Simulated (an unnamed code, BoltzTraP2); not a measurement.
## Carriers in AgI

Wanted: the gap, valleys, effective masses and constant-relaxation-time transport of AgI.

Method: DFT LDA, scalar-relativistic, plane waves, PAW, in the unnamed code.

## 1. Set-up

The structure is cubic, space group Fm-3m (No. 225). The conventional cell has a = 6.169 Å, b = 6.169 Å, c = 6.169 Å, α = 90.00°, β = 90.00°, γ = 90.00°. Nearest to Ag lie 6 I at 3.08 Å. I has 6 Ag at 3.08 Å nearest. Farther neighbours and most contacts between anions are not listed.

## 2. A first look on a coarse mesh

A cheap first run: it tells metal from semiconductor and sets the mesh and the occupations of what follows.

input.yaml reads:

```yaml
crystal:
  lattice:
    - [0.0, 3.0845, 3.0845]
    - [3.0845, 0.0, 3.0845]
    - [3.0845, 3.0845, 0.0]
  atoms:
    - { symbol: Ag, position: [0.0, 0.0, 0.0] }
    - { symbol: I, position: [0.5, 0.5, 0.5] }
kpoints:
  mp_grid: { grid: [6, 6, 6] }
hamiltonian:
  xc: lda
scf:
  occupations: { method: gaussian, width: 0.1 }
output:
  forces: true
  stress: true
  eigenvalues: true
```

Launch:

```bash
$ dft run input.yaml --threads 2 --pin off --max-ram 5120MiB --backend cpu --events-out ev --progress --plain --runs-dir out
```

Numbers of over 12 decimals in the logs are rounded to 6 here.

The log of the run:

```text
Engine: dft, x86_64-unknown-linux-gnu
Pseudopotentials: kind: paw
Pseudopotential: Ag, paw, valence charge 19, recommended cutoff 420 eV (normal), Ag.paw
Pseudopotential: I, paw, valence charge 17, recommended cutoff 420 eV (normal), I.paw
Functional definition: SPW92
  exchange = slater_x
  correlation = pw_c
Crystal: 2 atoms, lattice volume = 58.693 Å³
Basis set: ecut = 420 eV, 1139 PW (Γ)
Bands: 22, of which v1, the nominal top of the filled ones, is band 18 counted from 1 (17 counted from 0)
Symmetry: 48 space group operations
Space group: Fm-3m (ITA 225), of the structure as read, at distance tolerance 3.9e-5 Å
k-points: 16 of 216
Non-local potential: Ag, projectors of the file, l = 0: 3, l = 1: 2, l = 2: 2, l = 3: 1
Non-local potential: I, projectors of the file, l = 0: 2, l = 1: 2, l = 2: 2, l = 3: 2
PAW form: soft (Blöchl's): semilocal exchange-correlation on the pseudo side does not see the compensation charge
PAW frozen core: Ag, regenerated for the run's functional, and the local potential with it (the file was generated under x = pbe(κ = 0.804, μ = 0.219515), c = pbe(β = 0.066725))
PAW frozen core: I, regenerated for the run's functional, and the local potential with it (the file was generated under x = pbe(κ = 0.804, μ = 0.219515), c = pbe(β = 0.066725))
PAW one-centre angular grid: Ag, 590 points (default); XC on 64 Gauss nodes
PAW one-centre angular grid: I, 590 points (default); XC on 64 Gauss nodes
Initial density: superposition of atomic densities (neutral atoms: chi_scale 0, normalization atom), corrected by the library's trained network
Initial wavefunctions: pseudopotential atomic-orbital guess
Functional: x = slater, c = lda
SCF iter   1: F=—  HF=-14814.104492 eV  |F-HF|=—  |Δ(HF+E_count)|=         —  Δρ=8.23e-3  dr2=3.09e-2  ethr=1.77e-3  ⟨swp⟩=5.9  Hψ=1605  notcnv=0
preconditioner: auto → none  [insulator: Δε(μ)=0.443 eV  Ē_g=9.306 eV  σ=0.100 eV  W_gap=1.00  n_scr=14 (ndim 8)  ℏωp=20.6 eV  f_vac=0.054  D(μ)=0.00/eV (n_scr^D=0)  ε∞_Penn≈5.9]
SCF iter   2: F=—  HF=-14814.096421 eV  |F-HF|=—  |Δ(HF+E_count)|=   8.07e-3  Δρ=3.91e-3  dr2=5.84e-3  ethr=8.58e-5  ⟨swp⟩=2.0  Hψ=793  notcnv=0
SCF iter   3: F=—  HF=-14814.094855 eV  |F-HF|=—  |Δ(HF+E_count)|=   1.57e-3  Δρ=1.65e-3  dr2=6.98e-4  ethr=1.62e-5  ⟨swp⟩=2.0  Hψ=618  notcnv=0
SCF iter   4: F=—  HF=-14814.094732 eV  |F-HF|=—  |Δ(HF+E_count)|=   1.22e-4  Δρ=5.32e-4  dr2=7.07e-5  ethr=1.94e-6  ⟨swp⟩=2.1  Hψ=417  notcnv=0
SCF iter   5: F=—  HF=-14814.094727 eV  |F-HF|=—  |Δ(HF+E_count)|=   5.12e-6  Δρ=3.85e-5  dr2=7.39e-7  ethr=1.96e-7  ⟨swp⟩=1.1  Hψ=356  notcnv=0
SCF iter   6: F=-14814.094727 eV  HF=-14814.094727 eV  |F-HF|=2.75e-8  |Δ(HF+E_count)|=   6.00e-8  Δρ=8.00e-6  dr2=3.60e-8  ethr=2.78e-10  ⟨swp⟩=7.1  Hψ=1590  notcnv=0
SCF 1 converged in 6 iterations: F = -14814.094727 eV  dr2 = 3.60e-8
  greatest PAW one-centre occupation: 1.002 electrons in one spin orbital (limit 2), on the Ag atom at site 0 (counted from 0), in its partial waves of l = 0
SCF converged after 6 iterations
Free energy (F): -14814.094727 eV
Harris-Foulkes:  -14814.094727 eV  (|F-HF|=2.75e-8)
Internal energy: -14814.094724 eV  (E = F + TS)
E sigma→0 (E₀):  -14814.094725 eV
Entropy (-TS):   -0.000003 eV (-0.002 meV/atom)
Fermi energy:    8.760909 eV
--- Per-component energies (eV) ---
  E_band       = -713.991441
  E_kinetic    = 716.779543
  E_local      = -4752.269701  (includes V_loc(G=0)·N_el)
  E_nonlocal   = 3.720270
  E_hartree    = 2257.433502
  E_xc         = -308.719643
  E_vxc        = -360.312235  (∫ρ·V_xc dr)
  E_paw        = -8432.809735  (= ΣΔE_a)
  E_vpaw       = -836.781315  (= ΣTr[D̂ρ^β])
  E_aug_tail   = 0.000314  (compensation charges beyond the density's cutoff)
  E_ewald      = -4299.735297
  E_core_change = 1.506023  (= ΣΔE_core)
  E_smearing   = -0.000003  (= −TS)
  E_closure    = 0.000000  (closes the sum)
  Σ components = -14814.094727   (vs F -14814.094727, Δ=0.00e0)
--- Forces (eV/Å), atoms counted from 1 ---
  atom   1  Ag    -0.00000000     0.00000000    -0.00000000
  atom   2  I      0.00000000    -0.00000000    -0.00000000
  max |Σ_I F_I| component: 8.47e-29 eV/Å
--- Stress (GPa, compression-positive) ---
       -5.187847       0.000000      -0.000000
        0.000000      -5.187847       0.000000
       -0.000000      -0.000000      -5.187847
  P = ⅓ Tr σ = -5.1878 GPa (-51.878 kbar)
--- Band table (eV; the first three rows and the last of 16) ---
  k-point 0: bands = [... 14 lower, 5.3900, 7.2155, 7.2155, 7.2155, 9.2052, 16.6805, 16.6805, 16.6805]
  k-point 1: bands = [... 14 lower, 5.4354, 6.2193, 7.5889, 7.5889, 10.5454, 15.0827, 15.8396, 15.8396]
  k-point 2: bands = [... 14 lower, 5.5377, 5.8998, 8.2036, 8.2036, 11.7141, 14.1190, 14.3768, 14.3768]
  k-point 15: bands = [... 14 lower, 5.7314, 5.8446, 6.1044, 6.5278, 10.5986, 14.6770, 15.3446, 16.3092]
```

It took 4.6 s on 2 threads of Intel Xeon Platinum 8259CL at 2.50GHz (Skylake/Cascade Lake), shared host; peak memory 0.37 GiB; 5.2 s of CPU time.

In the SCF lines HF is the Harris–Foulkes energy and dr2 the Hartree energy of the density residual, in eV; the loop may stop once dr2 is under the threshold and the program's other checks hold. Hψ counts applications of the Hamiltonian.

This step gave:

| Item | Value |
| --- | --- |
| free energy | -14814.0947 eV |
| pressure | -5.188 GPa |
| energy per atom | -7407.0474 eV |
| volume per atom | 29.35 Å³ |
| VBM k | 0, 0, -0.5 |
| CBM k | 0, -0.5, -0.5 |
| gap on the ground-state mesh | 0.5166 eV |
| direct gap on the ground-state mesh | 1.990 eV |

The cell starts stretched (-5.2 GPa), and the mesh shows a gap of 0.52 eV.

## 3. Relaxing the structure, smearing width 0.02 eV

Band edges move by tens of meV for each per cent of volume, so cell and ions are relaxed before anything is read from the bands.

input.yaml, the sections that differ from step 2:

```yaml
kpoints:
  mp_grid: { grid: [10, 10, 10] }
scf:
  occupations: { method: gaussian, width: 0.02 }
output:
  forces: true
  stress: true
  eigenvalues: true
  write_density: true
  write_potential: true
  elf: true
  volumetric_format: npy
relax:
  adjacent_minimum: "off"
  f_tol: 0.005
  max_steps: 80
  cell: { stress_tol: 0.05 }
# crystal, hamiltonian: as in step 2
```

The log of the run:

```text
[...]
Crystal: 2 atoms, lattice volume = 58.693 Å³
Basis set: ecut = 420 eV, 1139 PW (Γ)
Bands: 22, of which v1, the nominal top of the filled ones, is band 18 counted from 1 (17 counted from 0)
Symmetry: 48 space group operations
[...]
k-points: 47 of 1000
[...]
SCF iter   1: F=—  HF=-14814.107854 eV  |F-HF|=—  |Δ(HF+E_count)|=         —  Δρ=8.28e-3  dr2=3.14e-2  ethr=1.77e-3  ⟨swp⟩=6.1  Hψ=4941  notcnv=0
[...]
SCF iter   6: F=-14814.097886 eV  HF=-14814.097886 eV  |F-HF|=2.24e-8  |Δ(HF+E_count)|=   9.36e-8  Δρ=7.88e-6  dr2=3.16e-8  ethr=2.78e-10  ⟨swp⟩=10.8  Hψ=7312  notcnv=0
SCF 1 converged in 6 iterations: F = -14814.097886 eV  dr2 = 3.16e-8
[...]
relax step   1: F+E_penalty+E_count = -14814.09788572 eV  Δ(F+E_penalty+E_count) = +0.000e0 eV  max|allowed force component| = 2.781e-29 eV/Å  Δτ_max = 0.0000 Å  P = -5.224 GPa  Ω = 58.693 Å³  (6 SCF iters, dr2 threshold 1.00e-7 eV, accepted)
Crystal: 2 atoms, lattice volume = 50.371 Å³
Basis set: ecut = 420 eV, 941 PW (Γ)
[...]
iter 1 solved again at ethr=2.42e-5 eV; its pass at ethr=3.10e-3 eV (dr2=8.70e-3 eV) is discarded
[...]
SCF iter   6: F=-14814.234768 eV  HF=-14814.234768 eV  |F-HF|=1.51e-9  |Δ(HF+E_count)|=   2.20e-7  Δρ=3.20e-6  dr2=2.86e-9  ethr=5.56e-10  ⟨swp⟩=10.1  Hψ=6977  notcnv=0
SCF 2 converged in 6 iterations: F = -14814.234768 eV  dr2 = 2.86e-9
relax step   2: F+E_penalty+E_count = -14814.23476812 eV  Δ(F+E_penalty+E_count) = -1.369e-1 eV  max|allowed force component| = 1.427e-29 eV/Å  Δτ_max = 0.0000 Å  P = +1.112 GPa  Ω = 50.371 Å³  energy of the carried Pulay correction = +1.607e-3 eV  (6 SCF iters, dr2 threshold 2.00e-7 eV, accepted)
Crystal: 2 atoms, lattice volume = 51.656 Å³
Basis set: ecut = 420 eV, 965 PW (Γ)
[...]
SCF iter   5: F=-14814.237423 eV  HF=-14814.237423 eV  |F-HF|=1.43e-9  |Δ(HF+E_count)|=   3.11e-7  Δρ=4.60e-6  dr2=5.39e-9  ethr=5.56e-10  ⟨swp⟩=7.5  Hψ=7469  notcnv=0
SCF 3 converged in 5 iterations: F = -14814.237423 eV  dr2 = 5.39e-9
relax step   3: F+E_penalty+E_count = -14814.23742349 eV  Δ(F+E_penalty+E_count) = -2.655e-3 eV  max|allowed force component| = 8.908e-30 eV/Å  Δτ_max = 0.0000 Å  P = -0.345 GPa  Ω = 51.656 Å³  energy of the carried Pulay correction = +1.343e-3 eV  (5 SCF iters, dr2 threshold 2.00e-7 eV, accepted)
[...]
relax step   4: F+E_penalty+E_count = -14814.23783698 eV  Δ(F+E_penalty+E_count) = -4.135e-4 eV  max|allowed force component| = 3.418e-30 eV/Å  Δτ_max = 0.0000 Å  P = -0.014 GPa  Ω = 51.345 Å³  energy of the carried Pulay correction = +1.407e-3 eV  (3 SCF iters, dr2 threshold 2.00e-7 eV, accepted)
[...]
SCF iter   6: F=-14814.236353 eV  HF=-14814.236353 eV  |F-HF|=1.82e-12  |Δ(HF+E_count)|=  7.28e-11  Δρ=1.26e-7  dr2=2.11e-12  ethr=1.00e-12  ⟨swp⟩=5.1  Hψ=5790  notcnv=0
SCF 5 converged in 6 iterations: F = -14814.236353 eV  dr2 = 2.11e-12
relax step   5: F+E_penalty+E_count = -14814.23635291 eV  Δ(F+E_penalty+E_count) = +1.484e-3 eV  max|allowed force component| = 4.569e-30 eV/Å  Δτ_max = 0.0000 Å  P = -0.017 GPa  Ω = 51.345 Å³  stress off target by 1.75e-2 GPa  SCF on the basis re-selected at this cell (its energy is not comparable with the rows above)  (6 SCF iters)
basis re-selected at this cell: Δ(F+E_penalty+E_count) = +1.484e-3 eV, ΔP = -0.004 GPa vs the last step (what re-selecting the basis moved, of the pressure what is left beyond the Pulay correction that the steps carried, after the strain that the cell walked since its last selection, with what the two solves' SCF thresholds leave and, on support functions, any second-order correction that the steps lacked; it is no m [...]
SCF converged after 6 iterations
Free energy (F): -14814.236353 eV
[...]
Internal energy: -14814.236353 eV  (E = F + TS)
E sigma→0 (E₀):  -14814.236353 eV
Fermi energy:    11.019501 eV
[...]
--- Stress (GPa, compression-positive) ---
       -0.017476       0.000000       0.000000
        0.000000      -0.017476      -0.000000
       -0.000000       0.000000      -0.017476
  P = ⅓ Tr σ = -0.0175 GPa (-0.175 kbar)
--- Band table (eV; the first three rows and the last of 47) ---
  k-point 0: bands = [... 14 lower, 7.1942, 9.2813, 9.2813, 9.2813, 11.8258, 19.0543, 19.0543, 19.0543]
  k-point 1: bands = [... 14 lower, 7.2157, 8.7019, 9.4802, 9.4802, 12.5185, 18.0488, 18.8392, 18.8392]
  k-point 2: bands = [... 14 lower, 7.2843, 8.0294, 9.9263, 9.9263, 13.6042, 17.1255, 17.8795, 17.8795]
  k-point 46: bands = [... 14 lower, 7.7270, 7.8132, 7.9519, 8.4874, 13.5807, 17.2412, 17.2534, 18.4832]
--- Relaxed structure (4 steps of the walk, 4 accepted, 1 SCFs on fresh bases) ---
  F+E_penalty+E_count = -14814.23635291 eV   max|allowed force component| = 4.569e-30 eV/Å   (the final SCF, on the basis selected at the relaxed cell)
  cell:  # Å, volume = 51.3451 Å³
    - [0, 2.950007, 2.950007]
    - [2.950007, 0, 2.950007]
    - [2.950007, 2.950007, 0]
  atoms:
    - { symbol: Ag, position: [0, 0, 0] }
    - { symbol: I, position: [0.5, 0.5, 0.5] }
```

Elapsed: 7.6 s, on 2 threads; peak memory 0.45 GiB.

Relaxation path:

| step | energy less that of the first step (eV) | largest force component (eV/Å) | pressure (GPa) | volume (Å³) |
| --- | --- | --- | --- | --- |
| 1 | 0.0000 | 0.0000 | -5.22 | 58.69 |
| 2 | -0.1369 | 0.0000 | 1.11 | 50.37 |
| 3 | -0.1395 | 0.0000 | -0.35 | 51.66 |
| 4 | -0.1400 | 0.0000 | -0.01 | 51.35 |
| 5* | -0.1385 | 0.0000 | -0.02 | 51.35 |

Relaxation steps marked * repeat the geometry before them on a plane-wave basis chosen anew for their cell, so energy and pressure can jump there.

Forces are held to the 48 operations that the run works with; a distortion that breaks them can't arise in this run.

| conventional cell, symmetrised | before | after | change |
| --- | --- | --- | --- |
| a (Å) | 6.169 | 5.900 | -4.4 % |
| b (Å) | 6.169 | 5.900 | -4.4 % |
| c (Å) | 6.169 | 5.900 | -4.4 % |
| volume (Å³/atom) | 29.35 | 25.67 | -12.5 % |

Final coordinates:

```xyz
2
Lattice="0.0000 2.9500 2.9500 2.9500 0.0000 2.9500 2.9500 2.9500 0.0000" Properties=species:S:1:pos:R:3 pbc="T T T"
Ag    0.0000    0.0000    0.0000
I     2.9500    2.9500    2.9500
```

Numbers from this step:

```
free energy                         : -14814.2364 eV
pressure                            : -0.01748 GPa
energy per atom                     : -7407.1182 eV
volume per atom                     : 25.67 Å³
gap on the ground-state mesh        : 0.1575 eV
direct gap on the ground-state mesh : 2.544 eV
```

ELF in the ac plane of the conventional cell at fractional y = 0.000, with atoms of Ag and I within 0.2 Å of it. It is the smooth field of the valence electrons, not physical close to the nuclei.

Ten even steps from '_' (0.08) to '@' (0.79), each cell a mean:
```
@@**--..++##**::::==####::::++%%
**==::..==####**++##%%**....--++
::..____::**######%%##==____..::
::....____::==++++==--______..::
##**++::____........______==**##
####%%++..__::--==--..__--##%%##
--**##**....==**##++--..==%%##==
----####::::**@@@@##==..++##++::
::==####::::++%%@@**--..++##**::
++##%%**....--++**==::..==####**
##%%##==____..::::..____::**####
++==--______..::::....____::==++
....______==**####**++::____....
==--..__--##%%######%%++..__::--
##++--..==%%##==--**##**....==**
@@##==..++##++::----####::::**@@
```
Columns run along a (5.9 Å), rows up along c (5.9 Å), edges of the conventional cell, whose origin can differ from the input's. Atoms in or near the plane, at fractional coordinates: Ag at (0.00, 0.00), Ag at (0.50, 0.50), I at (0.50, 0.00), I at (0.00, 0.50).

Electrostatic potential energy in the ac plane of the conventional cell at fractional y = 0.000, with atoms of Ag and I within 0.2 Å of it. With pseudopotentials it is smooth inside the atoms' cores, unlike the true potential.

Ten even steps from '0' (-29 eV) to '9' (20 eV), each cell a mean:
```
0147854896478620
2368874454588752
6788887556788876
8888888878888888
7788888778888887
4578886445788754
7457873112588646
9747862001477559
9647862001478548
5458875223688744
5678887667888875
7888888888888888
7888888777888887
4578875445788864
1258864674578731
0147755997478620
```
Columns run along a (5.9 Å; values clipped at the 3rd and 97th percentile), rows up along c (5.9 Å), edges of the conventional cell, whose origin can differ from the input's. Atoms in or near the plane, at fractional coordinates: Ag at (0.00, 0.00), Ag at (0.50, 0.50), I at (0.50, 0.00), I at (0.00, 0.50).

Valence density in the ac plane of the conventional cell at fractional y = 0.000, with atoms of Ag and I within 0.2 Å of it. It is the smooth field of the valence electrons, not physical close to the nuclei.

Ten even steps from '0' (0 e/Å³) to '9' (18 e/Å³), each cell a mean:
```
8400001573000026
2100000110000002
0000000000000000
0000000000000000
0000000000000000
0000000010000000
4100001442000003
9400002894100017
7300002684000015
1000000221000001
0000000000000000
0000000000000000
0000000000000000
1000000000000000
4200000341000014
9410001794000028
```
Columns run along a (5.9 Å), rows up along c (5.9 Å), edges of the conventional cell, whose origin can differ from the input's. Atoms in or near the plane, at fractional coordinates: Ag at (0.00, 0.00), Ag at (0.50, 0.50), I at (0.50, 0.00), I at (0.00, 0.50).

## 4. Relaxing the structure, smearing width 0.01 eV

This relaxation starts from the cell in which the run before ended, with a plane-wave basis chosen for that cell.

input.yaml, the sections that differ from step 3:

```yaml
crystal:
  lattice:
    - [0.0, 2.9500071592, 2.9500071592]
    - [2.9500071592, 0.0, 2.9500071592]
    - [2.9500071592, 2.9500071592, 0.0]
  atoms:
    - { symbol: Ag, position: [0.0, 0.0, 0.0] }
    - { symbol: I, position: [0.5, 0.5, 0.5] }
scf:
  occupations: { method: gaussian, width: 0.01 }
output:
  forces: true
  stress: true
  eigenvalues: true
# kpoints, hamiltonian, relax: as in step 3
```

The log of the run:

```text
[...]
Crystal: 2 atoms, lattice volume = 51.345 Å³
Basis set: ecut = 420 eV, 965 PW (Γ)
Bands: 22, of which v1, the nominal top of the filled ones, is band 18 counted from 1 (17 counted from 0)
Symmetry: 48 space group operations
[...]
k-points: 47 of 1000
[...]
k-point 46: bands = [... 14 lower, 7.7270, 7.8132, 7.9519, 8.4874, 13.5807, 17.2412, 17.2534, 18.4832]
--- Relaxed structure (1 steps of the walk, 1 accepted, 1 SCFs on fresh bases) ---
[...]
cell:  # Å, volume = 51.3451 Å³
    - [0.0, 2.9500071592, 2.9500071592]
    - [2.9500071592, 0.0, 2.9500071592]
    - [2.9500071592, 2.9500071592, 0.0]
  atoms:
    - { symbol: Ag, position: [0.0, 0.0, 0.0] }
    - { symbol: I, position: [0.500000, 0.500000, 0.500000] }
[key lines of the parts left out:]
SCF converged after 5 iterations
Free energy (F): -14814.236353 eV
Fermi energy:    11.018602 eV
P = ⅓ Tr σ = -0.0175 GPa (-0.175 kbar)
```

Run time: 3.1 s. Hardware: 2 threads; peak memory 0.43 GiB; 5.7 s of CPU time.

Little changed from the start: no atom moved by 0.005 Å and no cell edge by 0.1 %.

## 5. Tight relaxation

The runs that follow take small differences, which need a base closer to rest than an ordinary relaxation gives.

input.yaml, as its differences from that of step 4:

```diff
@@ -20,4 +20,4 @@
   adjacent_minimum: "off"
-  f_tol: 0.005
-  max_steps: 80
-  cell: { stress_tol: 0.05 }
+  f_tol: 0.001
+  max_steps: 60
+  cell: { stress_tol: 0.01 }
```

The log of the run:

```text
[...]
Crystal: 2 atoms, lattice volume = 51.345 Å³
Basis set: ecut = 420 eV, 965 PW (Γ)
Bands: 22, of which v1, the nominal top of the filled ones, is band 18 counted from 1 (17 counted from 0)
Symmetry: 48 space group operations
[...]
k-points: 47 of 1000
[...]
k-point 46: bands = [... 14 lower, 7.7348, 7.8206, 7.9592, 8.4949, 13.5906, 17.2501, 17.2632, 18.4930]
--- Relaxed structure (2 steps of the walk, 2 accepted, 1 SCFs on fresh bases) ---
[...]
cell:  # Å, volume = 51.3200 Å³
    - [0, 2.949527, 2.949527]
    - [2.949527, 0, 2.949527]
    - [2.949527, 2.949527, 0]
  atoms:
    - { symbol: Ag, position: [0, 0, 0] }
    - { symbol: I, position: [0.5, 0.5, 0.5] }
[key lines of the parts left out:]
SCF converged after 5 iterations
Free energy (F): -14814.236352 eV
Fermi energy:    11.027506 eV
P = ⅓ Tr σ = 0.0098 GPa (0.098 kbar)
```

It took 4.3 s on 2 threads; peak memory 0.43 GiB.

Little changed from the start: no atom moved by 0.005 Å and no cell edge by 0.1 %.

Numbers from this step:

* pressure: 0.009801 GPa
* volume per atom: 25.66 Å³
* gap on the ground-state mesh: 0.1561 eV
* direct gap on the ground-state mesh: 2.547 eV

(Continued in part 2 of 3.)

[Launcher and loader lines and one remark on files are left out of these logs.]

[Logs are printed without paths, hosts, clocks, repeated set-up lines and the standing remarks that a program may print on its own settings, such as how far it seeks lower states.]

[Hosts, paths, dates, database ids (printed as entryN), source tags and the programs' standing remarks are cut or masked in the printed files.]
